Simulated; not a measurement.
# Bands by layer and vacuum level of monolayer TiCl3, part 4 of 4

Aim: the bands that angle-resolved photoemission would see on monolayer TiCl3, and the vacuum level.

DFT, LDA, plane-wave PAW, default files, scalar-relativistic.

So far. Step 2 (The crystal that the slab is cut from): At the Fermi level the DOS is 17.59 states/eV a cell, and on the broadened curves Ti 3d holds 86 % of the total there. Step 4 (Bands by layer): The largest force component on a free atom is 0.045 eV/Å, a little over the usual target of 0.03 eV/Å. At the Fermi level the DOS is 6.55 states/eV a cell, and on the broadened curves Ti 3d holds 86 % of the total there.

**5. Maps in the surface zone**

Analysers record intensity over the zone at fixed energy, so the same weights are taken on a square grid of wave vectors.

The input, input.yaml:

```yaml
crystal:
  lattice:
    - [6.1384767302, 0.0, 0.0]
    - [-3.0692383651, 5.3160767889, 0.0]
    - [0.0, 0.0, 17.8185151666]
  atoms:
    - { symbol: Cl, position: [0.9999984094, 0.6460576293, 0.5746874773] }
    - { symbol: Cl, position: [0.6460592199, 1.5906e-06, 0.5746874773] }
    - { symbol: Cl, position: [0.3539423707, 0.3539407801, 0.5746874773] }
    - { symbol: Ti, position: [0.3333333333, 0.6666666667, 0.5], spin: -0.6 }
    - { symbol: Ti, position: [0.6666666667, 0.3333333333, 0.5], spin: 0.6 }
    - { symbol: Cl, position: [0.3539423707, 1.5906e-06, 0.4253125227] }
    - { symbol: Cl, position: [0.9999984094, 0.3539407801, 0.4253125227] }
    - { symbol: Cl, position: [0.6460592199, 0.6460576293, 0.4253125227] }
magnetization:
  spin_polarized: true
kpoints:
  mp_grid: { grid: [6, 6, 1] }
scf:
  occupations: { method: fermi_dirac, width: 0.05 }
  n_extra_bands: 12
hamiltonian:
  xc: lda
  pseudopotentials: { kind: paw }
output:
  forces: true
  write_potential: true
  volumetric_format: []
  eigenstates:
    kpoints:
      - [0.2838818, -0.2621175, 0.0]
      - [0.3733966, -0.3068748, 0.0]
      - [0.4629113, -0.3516322, 0.0]
      - [-0.4475739, -0.3963896, 0.0]
      - [-0.3580591, -0.441147, 0.0]
      - [-0.2685443, -0.4859044, 0.0]
      # [... 137 more points ...]
      - [-0.0895148, 0.0447574, 0.0]
      - [0.0, 0.0, 0.0]
    e_range: [-3.0, 1.5]
    unfold:
      supercell_matrix: [[1, 0, 0], [0, 1, 0], [0, 0, 1]]
      layers:
        axis: 3
        edges: [0.200827, 0.443984, 0.466327, 0.533673, 0.556015, 0.799172]
```

The run is started by

```console
$ dft run input.yaml --threads 2 --pin off --max-ram 6144MiB --backend cpu --events-out ev --progress --plain --runs-dir out
```

Numbers of over 12 decimals in the logs are rounded to 6 here.

Log:

```text
[...]
Crystal: 8 atoms, lattice volume = 581.465 Å³
Basis set: ecut = 420 eV, 11369 PW (Γ)
Bands: 45, of which v1, the nominal top of the filled ones, is band 33 counted from 1 (32 counted from 0)
Symmetry: 6 space group operations
[...]
k-points: 7 of 36 (time reversal used)
[...]
Starting moments: Σ|m| = 1.2 μB on 2 of 8 sites
[...]
SCF iter   1: F=—  HF=-11179.195913 eV  |F-HF|=—  |Δ(HF+E_count)|=         —  Δρ=2.17e-2 (↑1.27e-2 ↓2.17e-2)  dr2=3.19e0  dr2_m=1.10e0  M=1.992 μB ∫|m|=2.006 μB  β_m=0.30  ethr=3.10e-3  ⟨swp⟩=8.6  Hψ=3024  notcnv=0  defer=6
[...]
SCF iter  11: F=-11177.532444 eV  HF=-11177.532444 eV  |F-HF|=2.69e-10  |Δ(HF+E_count)|=   1.56e-9  Δρ=1.25e-7 (↑1.25e-7 ↓9.88e-8)  dr2=4.05e-10  dr2_m=5.03e-12  M=2.000 μB ∫|m|=2.121 μB  ethr=9.71e-12  ⟨swp⟩=7.4  Hψ=3535  notcnv=0
SCF 1 converged in 11 iterations: F = -11177.532444 eV  dr2 = 4.05e-10
[...]
SCF converged after 11 iterations
Magnetization: 1.9998 μB (33.9999 up, 32.0001 down)
Absolute magnetization: 2.1191 μB (∫|ρ↑−ρ↓|, with the PAW one-centre terms)
[...]
Per-site moments (μB) at R_I (Å): [(0.00227495, 0.986123), (0.00227495, 0.986123), (0.00227495, 0.986123), (0.750620, 0.986128), (0.750589, 0.986123), (0.00227495, 0.986123), (0.00227495, 0.986123), (0.00227495, 0.986123)]
Free energy (F): -11177.532444 eV
[...]
Internal energy: -11177.482828 eV  (E = F + TS)
E sigma→0 (E₀):  -11177.507636 eV
Entropy (-TS):   -0.049616 eV (-6.202 meV/atom)
Fermi energy:    -1.809390 eV
[...]
--- Forces (eV/Å), atoms counted from 1 ---
  atom   1  Cl     0.01651232    -0.02846760     0.04520628
  atom   2  Cl    -0.03290982    -0.00006629     0.04520628
  atom   3  Cl     0.01639751     0.02853388     0.04520628
  atom   4  Ti     0.00000000     0.00000000     0.00000000
  atom   5  Ti     0.00000000    -0.00000000     0.00000000
  atom   6  Cl     0.03290982    -0.00006629    -0.04520628
  atom   7  Cl    -0.01639751     0.02853388    -0.04520628
  atom   8  Cl    -0.01651232    -0.02846760    -0.04520628
  max |Σ_I F_I| component: 2.08e-17 eV/Å
--- Band table (eV; the first three rows and the last of 14) ---
  k-point 0 ↑: bands = [... 29 lower, -5.0673, -4.8009, -4.8009, -1.8796, -1.8202, -1.8202, -1.6660, -1.4768, ... 8 higher]
  k-point 1 ↑: bands = [... 29 lower, -5.0761, -4.9985, -4.8654, -1.9565, -1.7796, -1.7571, -1.6316, -1.5032, ... 8 higher]
  k-point 2 ↑: bands = [... 29 lower, -5.1881, -4.9228, -4.8912, -2.0231, -1.9143, -1.7231, -1.5544, -1.4773, ... 8 higher]
  k-point 6 ↓: bands = [... 29 lower, -5.1313, -5.0009, -5.0008, -1.3354, -1.3354, -1.1200, -0.9940, -0.5904, ... 8 higher]
```

Run time: 7.3 min. Hardware: 2 threads of Arm Neoverse V2, shared host; peak memory 3.7 GiB; 14 min of CPU time.

A(k, E = +0.00 eV), top over kx and ky. Zero: Fermi level; centre [0, 0, 0]; axes [1, 0, 0], [0, 1, 0].

Values in eV⁻¹, 12 rows by 16 columns, each cell a mean:
```
0.564 0.413 0.380 0.407 0.445 0.438 0.386 0.354 0.354 0.386 0.438 0.445 0.407 0.380 0.413 0.564
0.523 0.422 0.421 0.464 0.491 0.452 0.370 0.321 0.321 0.370 0.452 0.491 0.464 0.421 0.422 0.523
0.556 0.404 0.367 0.391 0.431 0.432 0.394 0.374 0.374 0.394 0.432 0.431 0.391 0.367 0.404 0.556
0.439 0.353 0.316 0.330 0.380 0.426 0.461 0.536 0.536 0.461 0.426 0.380 0.330 0.316 0.353 0.439
0.417 0.371 0.338 0.353 0.443 0.556 0.588 0.630 0.630 0.588 0.556 0.443 0.353 0.338 0.371 0.417
0.481 0.467 0.423 0.410 0.480 0.603 0.661 0.703 0.703 0.661 0.603 0.480 0.410 0.423 0.467 0.481
0.481 0.467 0.423 0.410 0.480 0.603 0.661 0.703 0.703 0.661 0.603 0.480 0.410 0.423 0.467 0.481
0.417 0.371 0.338 0.353 0.443 0.556 0.588 0.630 0.630 0.588 0.556 0.443 0.353 0.338 0.371 0.417
0.439 0.353 0.316 0.330 0.380 0.426 0.461 0.536 0.536 0.461 0.426 0.380 0.330 0.316 0.353 0.439
0.556 0.404 0.367 0.391 0.431 0.432 0.394 0.374 0.374 0.394 0.432 0.431 0.391 0.367 0.404 0.556
0.523 0.422 0.421 0.464 0.491 0.452 0.370 0.321 0.321 0.370 0.452 0.491 0.464 0.421 0.422 0.523
0.564 0.413 0.380 0.407 0.445 0.438 0.386 0.354 0.354 0.386 0.438 0.445 0.407 0.380 0.413 0.564
```
Columns: kx (Å⁻¹) from -0.733 to 0.733; rows upwards: ky (Å⁻¹) from -0.733 to 0.733.

A(k, E = -0.50 eV), top over kx and ky. Zero: Fermi level; centre [0, 0, 0]; axes [1, 0, 0], [0, 1, 0].

Values in eV⁻¹, 12 rows by 16 columns, each cell a mean:
```
0.066 0.078 0.092 0.100 0.099 0.095 0.091 0.089 0.089 0.091 0.095 0.099 0.100 0.092 0.078 0.066
0.064 0.076 0.089 0.099 0.102 0.101 0.099 0.099 0.099 0.099 0.101 0.102 0.099 0.089 0.076 0.064
0.068 0.080 0.093 0.100 0.098 0.092 0.088 0.086 0.086 0.088 0.092 0.098 0.100 0.093 0.080 0.068
0.077 0.089 0.098 0.098 0.088 0.077 0.071 0.068 0.068 0.071 0.077 0.088 0.098 0.098 0.089 0.077
0.090 0.098 0.099 0.090 0.077 0.067 0.060 0.057 0.057 0.060 0.067 0.077 0.090 0.099 0.098 0.090
0.100 0.101 0.096 0.083 0.069 0.060 0.056 0.055 0.055 0.056 0.060 0.069 0.083 0.096 0.101 0.100
0.100 0.101 0.096 0.083 0.069 0.060 0.056 0.055 0.055 0.056 0.060 0.069 0.083 0.096 0.101 0.100
0.090 0.098 0.099 0.090 0.077 0.067 0.060 0.057 0.057 0.060 0.067 0.077 0.090 0.099 0.098 0.090
0.077 0.089 0.098 0.098 0.088 0.077 0.071 0.068 0.068 0.071 0.077 0.088 0.098 0.098 0.089 0.077
0.068 0.080 0.093 0.100 0.098 0.092 0.088 0.086 0.086 0.088 0.092 0.098 0.100 0.093 0.080 0.068
0.064 0.076 0.089 0.099 0.102 0.101 0.099 0.099 0.099 0.099 0.101 0.102 0.099 0.089 0.076 0.064
0.066 0.078 0.092 0.100 0.099 0.095 0.091 0.089 0.089 0.091 0.095 0.099 0.100 0.092 0.078 0.066
```
Columns: kx (Å⁻¹) from -0.733 to 0.733; rows upwards: ky (Å⁻¹) from -0.733 to 0.733.

Levels are drawn here with a half width of 0.1 eV, so heights of A(k,E) don't compare between steps with other widths.

In the map at +0.00 eV the intensity peaks 0.00 Å⁻¹ from the map's centre (the map runs past the first zone), and 100 % of the points pass 30 % of that peak; the grid step of 0.09 Å⁻¹ is coarse against sharp contours.

**6. Outcome**

```yaml
work_function: 5.22 eV
```

In words: The Fermi level of monolayer TiCl3 lies 5.22 eV below the vacuum. At 21.2 eV the valence spectrum has its highest listed peaks within 10.8 eV at 3.4 eV (Cl 3p) and 5.4 eV (Cl 3p). At 1486.7 eV the valence spectrum has its highest listed peaks within 13 eV at 3.4 eV (Cl 3p) and 5.5 eV (Cl 3p), and the deeper Cl 3s line at 15.9 eV is higher still. The shell named is the one with most of the intensity, cross sections included, not always the one with most states there. In the main run, from 1486.7 eV towards hard X-rays the Cl 3s share grows by 26 points, as its cross section falls more slowly with photon energy than those of the shells it gains on. The state is magnetic, reached from one typed start; no other magnetic start was tried. The structure comes from a computed Materials Project entry, not from a measurement. The in-plane lattice is the parent's, not this functional's own. Small or evenly spaced maxima in the DOS and spectra can be ripples of the k-mesh.

[Logs are printed without paths, hosts, clocks, repeated set-up lines and the standing remarks that a program may print on its own settings, such as how far it seeks lower states.]

[Hosts, paths, dates, database ids (printed as entryN), source tags and the programs' standing remarks are cut or masked in the printed files.]

[Maps of the electrostatic potential energy from the program leave out the sawtooth potential of an applied field or a dipole correction, so their vacuum need not be flat; work functions include it.]
